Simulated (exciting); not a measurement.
**Ga K-edge absorption of GaS, all-electron BSE**

Wanted: the near-edge spectrum and the bound core excitons at the Ga K edge of GaS.

Calculated with exciting sodium; X-ray absorption, core-level Bethe-Salpeter equation, exchange and statically screened direct term, Tamm-Dancoff, all-electron LAPW+lo LDA.

### Step 1. Set-up

The structure is trigonal, space group R-3m (No. 166). Conventional cell: a = 3.604 Å, b = 3.604 Å, c = 23.968 Å, α = 90.00°, β = 90.00°, γ = 120.00°. Ga has 3 S at 2.34 Å and 1 Ga at 2.44 Å nearest. S has 3 Ga at 2.34 Å nearest. Farther neighbours and most contacts between anions are not listed.

Coordinates:

```cif
data_structure
_symmetry_space_group_name_H-M 'R-3m:H'
_symmetry_Int_Tables_number 166
_cell_length_a 3.6036
_cell_length_b 3.6036
_cell_length_c 23.9679
_cell_angle_alpha 90.000
_cell_angle_beta 90.000
_cell_angle_gamma 120.000
_cell_volume 269.55
loop_
_atom_site_label
_atom_site_type_symbol
_atom_site_symmetry_multiplicity
_atom_site_Wyckoff_symbol
_atom_site_fract_x
_atom_site_fract_y
_atom_site_fract_z
_atom_site_occupancy
Ga1 Ga 6 c 0.00000 0.00000 0.05082 1
S1 S 6 c 0.66667 0.33333 0.09528 1
```

Differences between curves are given as r.m.s. difference over r.m.s. height.

### Step 2. The self-consistent potential

The species files are the program's own, with muffin-tin radii set in the input.

input.xml

```
<input>
  <title>GaS</title>
  <structure speciespath="." autormt="false" epslat="1.0e-5">
    <crystal>
      <basevect>3.4049545395 1.9658514199 15.0975993018</basevect>
      <basevect>-3.4049545395 1.9658514199 15.0975993018</basevect>
      <basevect>0.0000000000 -3.9317028399 15.0975993018</basevect>
    </crystal>
    <species speciesfile="Ga.xml" rmt="2.233">
      <atom coord="0.0508241900 0.0508241900 0.0508241900"/>
      <atom coord="0.9491758100 0.9491758100 0.9491758100"/>
    </species>
    <species speciesfile="S.xml" rmt="2.052">
      <atom coord="0.7619481300 0.7619481300 0.7619481300"/>
      <atom coord="0.2380518700 0.2380518700 0.2380518700"/>
    </species>
  </structure>
  <groundstate do="fromscratch" xctype="LDA_PW" ngridk="3 3 3" rgkmax="7" gmaxvr="14" nempty="8" swidth="0.001" maxscl="100" epsengy="1e-5"/>
</input>
```

The run is started by

```
OMP_NUM_THREADS=1 mpirun -n 4 exciting
```

Numbers of over 12 decimals in the logs are rounded to 6 here.

The log of the run:

```text
EXCITING SODIUM started
********************************************************************************
* Ground-state run starting from atomic densities                              *
********************************************************************************
+ Starting initialization                                                      +
[... lattice and species ...]
 Spin treatment                             :    spin-unpolarised
 Number of Bravais lattice symmetries       :      12
[...]
valence-band maximum at    5      0.3333  0.3333  0.3333
     conduction-band minimum at    5      0.3333  0.3333  0.3333
+ Self-consistent loop stopped                                                 +
 STATE.OUT is written
********************************************************************************
* Groundstate module stopped                                                   *
********************************************************************************
 Total time spent (seconds)                 :        31.16
| EXCITING SODIUM stopped                                                      =
[key lines of the parts left out:]
Total energy                               :     -4678.74963393
Fermi energy                               :         0.14431820
```

It took 33 s on 4 MPI ranks of Intel Xeon at 2.70GHz, shared host.

The mesh shows a gap of 1.94 eV. Core levels (Dirac, from the valence top):

```tsv
atom	level	energy (eV)
Ga	2s1/2	-1254.5
Ga	2p1/2	-1111.3
Ga	2p3/2	-1083.7
Ga	3s1/2	-142.4
Ga	3p1/2	-96.1
Ga	3p3/2	-92.4
S	1s1/2	-2390.2
S	2s1/2	-204.1
S	2p1/2	-150.7
S	2p3/2	-149.4
```

### Step 3. A richer basis for the empty states

Each species file gets more local orbitals, built from u and its energy derivative at 0.15 Ha and u at 0.9 Ha.

input.xml is that of step 2.

SPECIES.xml, added lines

```
<lo l="L">  <!-- L = 0, 1, 2 -->
  <wf matchingOrder="0" trialEnergy="0.1500" searchE="false"/>
  <wf matchingOrder="1" trialEnergy="0.1500" searchE="false"/>
  <wf matchingOrder="0" trialEnergy="0.9000" searchE="false"/>
</lo>
```

The run is started by

```
OMP_NUM_THREADS=1 mpirun -n 4 exciting
```

The log of the run:

```text
EXCITING SODIUM started
********************************************************************************
* Ground-state run starting from atomic densities                              *
********************************************************************************
+ Starting initialization                                                      +
[... lattice and species ...]
 Spin treatment                             :    spin-unpolarised
 Number of Bravais lattice symmetries       :      12
[...]
valence-band maximum at    5      0.3333  0.3333  0.3333
     conduction-band minimum at    5      0.3333  0.3333  0.3333
+ Self-consistent loop stopped                                                 +
 STATE.OUT is written
********************************************************************************
* Groundstate module stopped                                                   *
********************************************************************************
 Total time spent (seconds)                 :        33.31
| EXCITING SODIUM stopped                                                      =
[key lines of the parts left out:]
Total energy                               :     -4678.75049159
Fermi energy                               :         0.14470878
```

It took 34 s on 4 MPI ranks.

Against the first ground state the total energy moves by -6 meV an atom and the gap by 0.00 eV.

### Step 4. Screening, kernels and BSE for Ga atom 1

The absorber has 3 S at 2.34 Å and 1 Ga at 2.44 Å (distorted tetrahedral, site symmetry 3m).

Changes to input.xml since step 3:

```diff
@@ -17,3 +17,20 @@
   </structure>
-  <groundstate do="fromscratch" xctype="LDA_PW" ngridk="3 3 3" rgkmax="7" gmaxvr="14" nempty="8" swidth="0.001" maxscl="100" epsengy="1e-5"/>
+  <groundstate do="skip" xctype="LDA_PW" ngridk="3 3 3" rgkmax="7" gmaxvr="14" nempty="8" swidth="0.001" maxscl="100" epsengy="1e-5"/>
+  <xs xstype="BSE" ngridk="3 3 3" ngridq="3 3 3" vkloff="0.097 0.273 0.493" rgkmax="7" nempty="35" gqmax="3" lmaxapwwf="5" lmaxemat="2" broad="0.03344" tevout="true">
+    <energywindow intv="374.573 376.190" points="439"/>
+    <screening screentype="full" nempty="60"/>
+    <BSE xas="true" xasspecies="1" xasatom="1" xasedge="K" bsetype="singlet" nstlxas="1 31"/>
+    <qpointset>
+      <qpoint>0 0 0</qpoint>
+    </qpointset>
+    <plan>
+      <doonly task="xsgeneigvec"/>
+      <doonly task="writepmatxs"/>
+      <doonly task="scrgeneigvec"/>
+      <doonly task="scrwritepmat"/>
+      <doonly task="screen"/>
+      <doonly task="scrcoulint"/>
+      <doonly task="exccoulint"/>
+    </plan>
+  </xs>
 </input>
```

input.xml for the last start (plan only)

```
  <plan>
    <doonly task="bse"/>
  </plan>
```

The run is started by

```
OMP_NUM_THREADS=1 mpirun -n 4 exciting
OMP_NUM_THREADS=4 exciting
```

The log of the run:

```text
| EXCITING SODIUM started for task xsgeneigvec ( 301)                          =
One-shot GS runs for BSE calculations
One-shot GS runs for k+qmt/2 grids
Info(xsgeneigvec): Generating eigenvectors for Q-point      1
Info(xsgeneigvec): Generation of eigenvectors finished
| EXCITING SODIUM started for task writepmatxs ( 320)                          =
Info(writepmatxs): Momentum matrix elements finished
| EXCITING SODIUM started for task scrgeneigvec ( 401)                         =
One-shot GS runs for BSE calculations
One-shot GS runs for k+qmt/2 grids
[...]
Info(setup_bse_block): Setting up RR part of hamiltonian
Info(setup_bse_block): Singlet spin state
Info(bse): Diagonalizing RR Hamiltonian (TDA)
Info(bse): Invoking Lapack routine ZHEEVR
      1674 eigen solutions found in the interval:
         i1=       1 i2=    1674
Info(bse): Writing excition energies and oscillator strengths to text file.
Info(makespectrum_dist): Making spectrum using formula for coupling with time reversed AR basis.
Info(makespectrum_dist): Using formalism for vanishing momentum transfer.
Info(writederived): Writing quantities derived from the macroscopic dielectric function.
Info(bselauncher): Spectrum finished for iqmt=  1
Info(bselauncher): All done for BSE type singlet
```

The job ended after 15 min (4 MPI ranks).

Wall time by task: xsgeneigvec 6.7 s, writepmatxs 7.8 s, scrgeneigvec 5.2 s, scrwritepmat 5.2 s, screen 2.6 min, scrcoulint 4.3 min, exccoulint 7.4 min, bse 6 s.

The Ga K spectrum of Ga atom 1 (energy from the Kohn–Sham onset, core level to the lowest empty state found on the meshes used, 10204.66 eV; the ground-state mesh sets it, and the shifted mesh has its lowest transition 0.35 eV above it; Im ε scaled to the maximum of the singlet run; cut below the end of the band set):

```tsv
E (eV)	isotropic	ε ⊥ c	ε ∥ c
-8.5	0.03	0.03	0.02
-8.0	0.03	0.03	0.02
-7.5	0.03	0.04	0.03
-7.0	0.04	0.04	0.03
-6.5	0.04	0.04	0.03
-6.0	0.05	0.05	0.04
-5.5	0.05	0.06	0.04
-5.0	0.06	0.07	0.05
-4.5	0.08	0.08	0.06
-4.0	0.09	0.10	0.07
-3.5	0.11	0.13	0.08
-3.0	0.15	0.17	0.11
-2.5	0.20	0.24	0.14
-2.0	0.30	0.35	0.19
-1.5	0.46	0.55	0.28
-1.0	0.70	0.85	0.39
-0.5	0.87	1.04	0.54
0.0	0.91	1.01	0.71
0.5	0.92	0.97	0.80
1.0	0.96	1.03	0.82
1.5	1.00	1.08	0.84
2.0	0.99	1.03	0.89
2.5	0.95	0.93	1.00
3.0	0.96	0.89	1.10
3.5	0.93	0.87	1.04
4.0	0.80	0.77	0.85
4.5	0.66	0.66	0.67
5.0	0.57	0.57	0.57
5.5	0.52	0.50	0.55
6.0	0.49	0.46	0.55
6.5	0.48	0.45	0.55
7.0	0.49	0.45	0.56
7.5	0.51	0.47	0.59
8.0	0.53	0.48	0.61
8.5	0.54	0.49	0.64
9.0	0.55	0.49	0.66
9.5	0.56	0.51	0.66
10.0	0.55	0.53	0.60
10.5	0.54	0.54	0.54
11.0	0.53	0.55	0.50
11.5	0.52	0.54	0.48
12.0	0.51	0.52	0.48
12.5	0.50	0.51	0.48
13.0	0.48	0.49	0.48
13.5	0.46	0.46	0.46
14.0	0.44	0.44	0.43
14.5	0.43	0.44	0.42
15.0	0.43	0.44	0.42
15.5	0.42	0.42	0.42
16.0	0.40	0.39	0.42
16.5	0.39	0.38	0.43
17.0	0.39	0.37	0.43
17.5	0.37	0.36	0.39
```

Maxima (height): 1.6 eV (1.00) and 9.6 eV (0.56).

The Hamiltonian has 1674 rows. The lowest groups of eigenvalues and the brightest ones, on the scale above (the program counts from the shifted mesh's onset, 0.35 eV higher). Core spinors bring spin-forbidden partners, so dark means forbidden by spin or by symmetry, and the shifted mesh splits states that symmetry would keep together:

```tsv
energy (eV)	states within 10 meV	relative strength
-1.234	2	0.13
-0.743	2	0.92
-0.627	2	1.00
-0.276	2	0.26
-0.239	2	0.12
-0.168	2	0.11
-0.098	2	0.30
1.309	2	0.32
1.817	2	0.52
1.944	2	0.31
3.471	2	0.29
```

### Step 5. Independent particles

Changes to input.xml since step 4:

```diff
@@ -21,3 +21,3 @@
     <screening screentype="full" nempty="60"/>
-    <BSE xas="true" xasspecies="1" xasatom="1" xasedge="K" bsetype="singlet" nstlxas="1 31"/>
+    <BSE xas="true" xasspecies="1" xasatom="1" xasedge="K" bsetype="IP" nstlxas="1 31"/>
     <qpointset>
@@ -26,9 +26,3 @@
     <plan>
-      <doonly task="xsgeneigvec"/>
-      <doonly task="writepmatxs"/>
-      <doonly task="scrgeneigvec"/>
-      <doonly task="scrwritepmat"/>
-      <doonly task="screen"/>
-      <doonly task="scrcoulint"/>
-      <doonly task="exccoulint"/>
+      <doonly task="bse"/>
     </plan>
```

The run is started by

```
OMP_NUM_THREADS=4 exciting
```

The log of the run:

```text
| EXCITING SODIUM started for task bse ( 445)                                  =
Info(bselauncher): Init time:    1.008887
Info(bselauncher): Setting up and diagonalizing BSE Hamiltonian.
Info(bselauncher): Using momentum transfer vectors from list :   1 to  1
Info(bselauncher): Distributing qmt-points over   1 processes.
Info(bselauncher): BSE type: IP
Info(bselauncher): Momentum transfer list index: iqmt=  1
Info(bselauncher): Momentum transfer: vqmtl=   0.000   0.000   0.000
Info(bse): Inspecting occupations...
Info(setranges_modxs): Number of non-reduced k-points:       27
[...]
highest unoccupied state:  50
  Opening gap with a scissor of:      0.000/H      0.000/eV
Info(select_transitions): Number of participating transitions:    1674
Info(bse): Selecting transitions...
Info(bse):bsegap (eV): 10205.003171
Info(bse): IP requested, nothing much to do
Info(bse): Writing excition energies and oscillator strengths to text file.
Info(makespectrum_dist): Making spectrum using formula for coupling with time reversed AR basis.
Info(makespectrum_dist): Using formalism for vanishing momentum transfer.
Info(writederived): Writing quantities derived from the macroscopic dielectric function.
Info(bselauncher): Spectrum finished for iqmt=  1
Info(bselauncher): All done for BSE type IP
```

Run time: 3 s. Hardware: 4 threads.

Maxima (height): 4.9 eV (0.92) and 13.8 eV (0.64). Against the singlet run the r.m.s. difference is 48 %. Moving the earlier curve by +2.9 eV leaves 18 %. The highest maximum lies at 4.9 eV (0.92), against 1.6 eV (1.00).

### Step 6. Exchange alone

Changes to input.xml since step 5:

```diff
@@ -21,3 +21,3 @@
     <screening screentype="full" nempty="60"/>
-    <BSE xas="true" xasspecies="1" xasatom="1" xasedge="K" bsetype="IP" nstlxas="1 31"/>
+    <BSE xas="true" xasspecies="1" xasatom="1" xasedge="K" bsetype="RPA" nstlxas="1 31"/>
     <qpointset>
```

The run is started by

```
OMP_NUM_THREADS=4 exciting
```

The log of the run:

```text
| EXCITING SODIUM started for task bse ( 445)                                  =
Info(bselauncher): Init time:    1.005133
Info(bselauncher): Setting up and diagonalizing BSE Hamiltonian.
Info(bselauncher): Using momentum transfer vectors from list :   1 to  1
Info(bselauncher): Distributing qmt-points over   1 processes.
Info(bselauncher): BSE type: RPA
Info(bselauncher): Momentum transfer list index: iqmt=  1
Info(bselauncher): Momentum transfer: vqmtl=   0.000   0.000   0.000
Info(bse): Inspecting occupations...
Info(setranges_modxs): Number of non-reduced k-points:       27
[...]
Info(setup_bse_block): Setting up RR part of hamiltonian
Info(setup_bse_block): Using RPA approximation
Info(bse): Diagonalizing RR Hamiltonian (TDA)
Info(bse): Invoking Lapack routine ZHEEVR
      1674 eigen solutions found in the interval:
         i1=       1 i2=    1674
Info(bse): Writing excition energies and oscillator strengths to text file.
Info(makespectrum_dist): Making spectrum using formula for coupling with time reversed AR basis.
Info(makespectrum_dist): Using formalism for vanishing momentum transfer.
Info(writederived): Writing quantities derived from the macroscopic dielectric function.
Info(bselauncher): Spectrum finished for iqmt=  1
Info(bselauncher): All done for BSE type RPA
```

Wall time 9 s (4 threads).

Maxima (height): 4.9 eV (0.92) and 13.8 eV (0.64). The spectrum is that of the independent-particle run within 1 %.

### Step 7. Direct term alone

Changes to input.xml since step 6:

```diff
@@ -21,3 +21,3 @@
     <screening screentype="full" nempty="60"/>
-    <BSE xas="true" xasspecies="1" xasatom="1" xasedge="K" bsetype="RPA" nstlxas="1 31"/>
+    <BSE xas="true" xasspecies="1" xasatom="1" xasedge="K" bsetype="triplet" nstlxas="1 31"/>
     <qpointset>
```

The run is started by

```
OMP_NUM_THREADS=4 exciting
```

The log of the run:

```text
| EXCITING SODIUM started for task bse ( 445)                                  =
Info(bselauncher): Init time:    0.908461
Info(bselauncher): Setting up and diagonalizing BSE Hamiltonian.
Info(bselauncher): Using momentum transfer vectors from list :   1 to  1
Info(bselauncher): Distributing qmt-points over   1 processes.
Info(bselauncher): BSE type: triplet
Info(bselauncher): Momentum transfer list index: iqmt=  1
Info(bselauncher): Momentum transfer: vqmtl=   0.000   0.000   0.000
Info(bse): Inspecting occupations...
[...]
Info(setup_bse_block): Setting up RR part of hamiltonian
Info(setup_bse_block): Triplet spin state
Info(bse): Diagonalizing RR Hamiltonian (TDA)
Info(bse): Invoking Lapack routine ZHEEVR
      1674 eigen solutions found in the interval:
         i1=       1 i2=    1674
Info(bse): Writing excition energies and oscillator strengths to text file.
Info(makespectrum_dist): Making spectrum using formula for coupling with time reversed AR basis.
Info(makespectrum_dist): Using formalism for vanishing momentum transfer.
Info(writederived): Writing quantities derived from the macroscopic dielectric function.
Info(bselauncher): Spectrum finished for iqmt=  1
Info(bselauncher): All done for BSE type triplet
```

The job ended after 9 s (4 threads).

Maxima (height): 1.6 eV (1.00) and 9.6 eV (0.56). The spectrum is that of the singlet run within 1 %.

### Step 8. The levels of theory side by side

```tsv
level	curve passes 0.15 (eV)	highest maximum (eV)	its height
IP	-0.4	4.9	0.92
RPA	-0.4	4.9	0.92
direct only	-3.0	1.6	1.00
singlet	-3.0	1.6	1.00
```

```tsv
E (eV)	IP	RPA	direct only	singlet
-8.0	0.02	0.02	0.03	0.03
-7.0	0.02	0.02	0.04	0.04
-6.0	0.02	0.02	0.05	0.05
-5.0	0.03	0.03	0.06	0.06
-4.0	0.04	0.04	0.09	0.09
-3.0	0.05	0.05	0.15	0.15
-2.0	0.07	0.07	0.30	0.30
-1.0	0.10	0.10	0.70	0.70
0.0	0.20	0.20	0.91	0.91
1.0	0.39	0.39	0.96	0.96
2.0	0.55	0.55	0.99	0.99
3.0	0.73	0.73	0.96	0.96
4.0	0.81	0.81	0.80	0.80
5.0	0.92	0.92	0.57	0.57
6.0	0.76	0.76	0.49	0.49
7.0	0.58	0.58	0.49	0.49
8.0	0.53	0.53	0.53	0.53
9.0	0.56	0.56	0.55	0.55
10.0	0.60	0.60	0.55	0.55
11.0	0.62	0.62	0.53	0.53
12.0	0.62	0.62	0.51	0.51
13.0	0.62	0.62	0.48	0.48
14.0	0.64	0.64	0.44	0.44
15.0	0.57	0.57	0.43	0.43
16.0	0.57	0.57	0.40	0.40
17.0	0.56	0.56	0.39	0.39
```

### Step 9. Outcome

```yaml
absorber_and_edge: Ga K, atom 1
surroundings: 3 S at 2.34 Å and 1 Ga at 2.44 Å (distorted tetrahedral, site symmetry 3m)
first_bright_state: -1.23 eV from the Kohn–Sham onset, on this mesh
highest_maximum: 1.6 eV
cost_of_the_bse_run: 15 min on 4 MPI ranks of Intel Xeon at 2.70GHz, shared host; the last task ran on as many threads
```

In words: Is a core exciton bound? Yes on this mesh: the first bright state (over 5 % of the brightest) lies at -1.23 eV from the Kohn–Sham onset and at -1.58 eV from the lowest bare transition of its own mesh. Exchange alone changes the independent-particle spectrum by 0.0 % r.m.s. Leaving exchange out of the full kernel changes the spectrum by 0.0 % r.m.s. A mesh of 27 points doesn't converge binding energies, and fine structure above the first lines is partly noise of the mesh. Exchange and the short-range direct term aren't converged in the kernel cutoff. The zero comes from the unshifted 3×3×3 ground-state mesh; it is exact only where the band minimum lies on that mesh. The Kohn–Sham onset, 10205 eV, is no photon energy (tabulated edge of the element: 10367 eV): the scale needs a rigid shift. Bands and screening come from semilocal DFT, whose small gap overscreens. Vibrations and energy-dependent lifetimes are left out. The structure is a Materials Project entry, computed there, and may be a hypothetical form.

[Banner, clock and machine lines of the logs are left out without a mark of their own.]

[Logs are printed without paths, hosts, clocks, repeated set-up lines and the standing remarks that a program may print on its own settings, such as how far it seeks lower states.]

[Hosts, paths, dates, database ids (printed as entryN), source tags and the programs' standing remarks are cut or masked in the printed files.]
